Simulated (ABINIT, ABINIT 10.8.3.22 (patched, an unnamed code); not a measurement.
# BP (P6_3mc): G0W0 on several meshes in ABINIT

Aim: the GW shift of BP (P6_3mc) against the k mesh.

Calculated with ABINIT 10.8.3.22 (patched build); LDA and many-body steps on it, plane waves.

Most raw output is cut from this account.

## 1. Starting point

It takes space group P6_3mc (No. 186, hexagonal). Conventional cell: a = 3.188 Å, b = 3.188 Å, c = 5.290 Å, α = 90.00°, β = 90.00°, γ = 120.00°. Nearest to B lie 4 P at 1.96 to 1.98 Å. Nearest to P lie 4 B at 1.96 to 1.98 Å. Farther neighbours are not listed.

The cell and positions are those that the Materials Project relaxed with its own functionals (PBE, PBE+U or r2SCAN), kept fixed. This is not the form that BP usually takes at ambient conditions.

## 2. Empty states on the mesh, 3×3×2 mesh, 123 bands

This step: ABINIT 10.8.3.22 (patched build); DFT, LDA, plane waves, norm-conserving pseudopotentials.

The sums over transitions need many empty states on a uniform mesh; this step solves for them.

run.abi reads:

```
acell 3*1.0 Angstrom
rprim 
  3.188315636131 0.000000000018 0.000000000000
  -1.594157818081 2.761162336164 0.000000000000
  0.000000000000 0.000000000000 5.290073530000
ntypat 2
znucl 5 15
natom 4
typat 1 1 2 2
xred 
  0.666666666667 0.333333333333 0.500407340000
  0.333333333333 0.666666666667 0.000407340000
  0.666666666667 0.333333333333 0.874592660000
  0.333333333333 0.666666666667 0.374592660000
pp_dirpath "pseudos"
pseudos "B.upf, P.upf"
ecut 34
ngkpt 3 3 2
nshiftk 1
shiftk 0 0 0
kptopt 1
chksymbreak 0
iscf -2
irdden 1
istwfk *1
nband 123
nbdbuf 10
tolwfr 1e-09
nstep 60
prtvol 0
indata_prefix "in"
outdata_prefix "out"
tmpdata_prefix "tmp"
```

Command:

```
$ abinit run.abi > log
```

Run time: 50 s. Hardware: 1 MPI rank of Intel Xeon 6975P-C (Granite Rapids), shared host; peak memory 0.1 GiB.

Numbers from this step:

```
gap                                                           : 0.9249 eV
k of the valence top                                          : 0, 0, 0
k of the conduction bottom                                    : 0.3333, 0.3333, 0
least direct gap                                              : 2.730 eV
k points computed                                             : 6
lowest point of the top converged band, above the valence top : 79.1215 eV
```

On this mesh the gap is 0.925 eV.

The density comes from a self-consistent run that is not shown.

## 3. Screening, 3×3×2 mesh, 51 bands, screening to 114.3 eV

The RPA dielectric matrix is built and inverted for each q.

This step: RPA screening on LDA, plane waves, norm-conserving pseudopotentials.

Edit run.abi of step 2 so:

```diff
@@ -22,10 +22,11 @@
 chksymbreak 0
-iscf -2
-irdden 1
 istwfk *1
-nband 123
-nbdbuf 10
-tolwfr 1e-09
-nstep 60
-prtvol 0
+occopt 1
+irdwfk 1
+optdriver 3
+nband 51
+ecuteps 4.2
+inclvkb 2
+awtr 1
+symchi 1
 indata_prefix "in"
```

Command:

```
$ abinit run.abi > log
```

Elapsed: 7.6 s, on 1 MPI rank; peak memory 0.15 GiB.

This step gave:

```
ε∞ with local fields, on this mesh, along the program's q direction : 12.92
the same without local fields                                       : 14.28
plasma frequency                                                    : 21.77 eV
plane waves in the screening matrix                                 : 135
```

Local fields lower ε∞ by 10 %. On a Γ-centred mesh this coarse the value itself is usually too large, while a short band sum pulls it down.

## 4. 3×3×2

The self-energy is evaluated for the states that the input lists, and the levels follow from it, in one-shot runs by the linearised quasiparticle equation.

This step: G0W0 on LDA, plane waves, norm-conserving pseudopotentials.

Edit run.abi of step 3 so:

```diff
@@ -25,8 +25,17 @@
 irdwfk 1
-optdriver 3
+optdriver 4
 nband 51
+gwcalctyp 0
+ecutsigx 34
+symsigma 1
+nkptgw 2
+kptgw 
+  0.0000000000 0.0000000000 0.0000000000
+  0.3333333333 0.3333333333 0.0000000000
+bdgw 
+  7 10
+  6 11
 ecuteps 4.2
-inclvkb 2
-awtr 1
-symchi 1
+irdscr 1
+ppmodel 1
 indata_prefix "in"
```

Command:

```
$ abinit run.abi > log
```

Wall time 4.8 s (1 MPI rank); peak memory 0.15 GiB.

Numbers from this step:

- G0W0 gap on the points computed: 1.623 eV
- starting gap on the mesh: 0.9249 eV
- k of the valence top: 0, 0, 0
- k of the conduction bottom: 0.3333, 0.3333, 0
- Z at the valence top: 0.797
- Z at the conduction bottom: 0.818
- least direct G0W0 gap on the computed points: 3.547 eV

The gap on the mesh goes from 0.92 eV to 1.62 eV, a correction of +0.70 eV.

## 5. Empty states on the mesh, 6×6×4 mesh, 55 bands

This step: DFT, LDA, plane waves, norm-conserving pseudopotentials.

Edit run.abi of step 4 so:

```diff
@@ -17,3 +17,3 @@
 ecut 34
-ngkpt 3 3 2
+ngkpt 6 6 4
 nshiftk 1
@@ -22,20 +22,10 @@
 chksymbreak 0
+iscf -2
+irdden 1
 istwfk *1
-occopt 1
-irdwfk 1
-optdriver 4
-nband 51
-gwcalctyp 0
-ecutsigx 34
-symsigma 1
-nkptgw 2
-kptgw 
-  0.0000000000 0.0000000000 0.0000000000
-  0.3333333333 0.3333333333 0.0000000000
-bdgw 
-  7 10
-  6 11
-ecuteps 4.2
-irdscr 1
-ppmodel 1
+nband 55
+nbdbuf 4
+tolwfr 1e-09
+nstep 60
+prtvol 0
 indata_prefix "in"
```

Command:

```
$ abinit run.abi > log
```

Elapsed: 50 s, on 1 MPI rank; peak memory 0.11 GiB.

This step gave:

```
gap                                                           : 0.9249 eV
k of the valence top                                          : 0, 0, 0
k of the conduction bottom                                    : 0.3333, 0.3333, 0
least direct gap                                              : 2.730 eV
k points computed                                             : 21
lowest point of the top converged band, above the valence top : 40.26 eV
```

On this mesh the gap is 0.925 eV.

## 6. Screening, 6×6×4 mesh, 51 bands, screening to 114.3 eV

This step: RPA screening on LDA, plane waves, norm-conserving pseudopotentials.

Edit run.abi of step 5 so:

```diff
@@ -22,10 +22,11 @@
 chksymbreak 0
-iscf -2
-irdden 1
 istwfk *1
-nband 55
-nbdbuf 4
-tolwfr 1e-09
-nstep 60
-prtvol 0
+occopt 1
+irdwfk 1
+optdriver 3
+nband 51
+ecuteps 4.2
+inclvkb 2
+awtr 1
+symchi 1
 indata_prefix "in"
```

Command:

```
$ abinit run.abi > log
```

It took 87 s on 1 MPI rank; peak memory 0.36 GiB.

This step gave:

```
ε∞ with local fields, on this mesh, along the program's q direction : 9.368
the same without local fields                                       : 10.29
plasma frequency                                                    : 21.77 eV
plane waves in the screening matrix                                 : 135
```

## 7. 6×6×4

This step: G0W0 on LDA, plane waves, norm-conserving pseudopotentials.

Edit run.abi of step 6 so:

```diff
@@ -25,8 +25,17 @@
 irdwfk 1
-optdriver 3
+optdriver 4
 nband 51
+gwcalctyp 0
+ecutsigx 34
+symsigma 1
+nkptgw 2
+kptgw 
+  0.0000000000 0.0000000000 0.0000000000
+  0.3333333333 0.3333333333 0.0000000000
+bdgw 
+  7 10
+  6 11
 ecuteps 4.2
-inclvkb 2
-awtr 1
-symchi 1
+irdscr 1
+ppmodel 1
 indata_prefix "in"
```

Command:

```
$ abinit run.abi > log
```

It took 11 s on 1 MPI rank; peak memory 0.37 GiB.

This step gave:

```
G0W0 gap on the points computed              : 1.659 eV
starting gap on the mesh                     : 0.9249 eV
k of the valence top                         : 0, 0, 0
k of the conduction bottom                   : 0.3333, 0.3333, 0
Z at the valence top                         : 0.795
Z at the conduction bottom                   : 0.814
least direct G0W0 gap on the computed points : 3.551 eV
```

Against G0W0 in ABINIT (3×3×2 mesh, 51 bands, screening to 114.3 eV, Godby-Needs plasmon pole), the gap moves by +0.036 eV.

## 8. Side by side

Times are wall times on 1 MPI rank of Intel Xeon 6975P-C (Granite Rapids), shared host, good to a factor of about two. A run's time includes the screening step that it read.

| run | mesh | bands | screening cutoff (eV) | DFT gap (eV) | gap on the mesh (eV) | direct (eV) | ε∞ used | time |
| --- | --- | --- | --- | --- | --- | --- | --- | --- |
| 3×3×2 | 3×3×2 | 51 | 114.3 | 0.925 | 1.623 | 3.547 | 12.92 | 12 s |
| 6×6×4 | 6×6×4 | 51 | 114.3 | 0.925 | 1.659 | 3.551 | 9.37 | 98 s |

## 9. Results

- 3×3×2: 1.623 eV
- 6×6×4: 1.659 eV
- known limits: not at the basis limit; coarse k mesh

What this shows: 6×6×4: +0.036 eV against 3×3×2. Bands and cutoff are finite, so the gap is not at the basis limit. The miss can reach some tenths of an eV and take either sign; the mesh is an error of its own. In the G0W0 runs levels were corrected at 2 k points alone, so a gap called «on the mesh» is the least over those, and an edge elsewhere would be missed. The 3×3×2 mesh is coarse for this cell, which bears on the long-range parts of exchange and screening.

[Paths, hosts, dates, memory and timing lines, banners, echoed tables and standing remarks are left out of the program output.]

[Logs are printed without paths, hosts, clocks, repeated set-up lines and the standing remarks that a program may print on its own settings, such as how far it seeks lower states.]

[Runs of the session that timed out or met a known fault of the program may be left out.]

[Hosts, paths, dates, database ids (printed as entryN), source tags and the programs' standing remarks are cut or masked in the printed files.]

[G0W0 gaps are taken among the corrected bands and points alone; a level outside them can change the order at an edge.]

[Where the unnamed code stands beside ABINIT at settings called matched, ABINIT's density can come from a denser mesh and the files from another edition; pairs whose starting gaps differed by over 0.03 eV were left out, so agreement reads better than it is.]
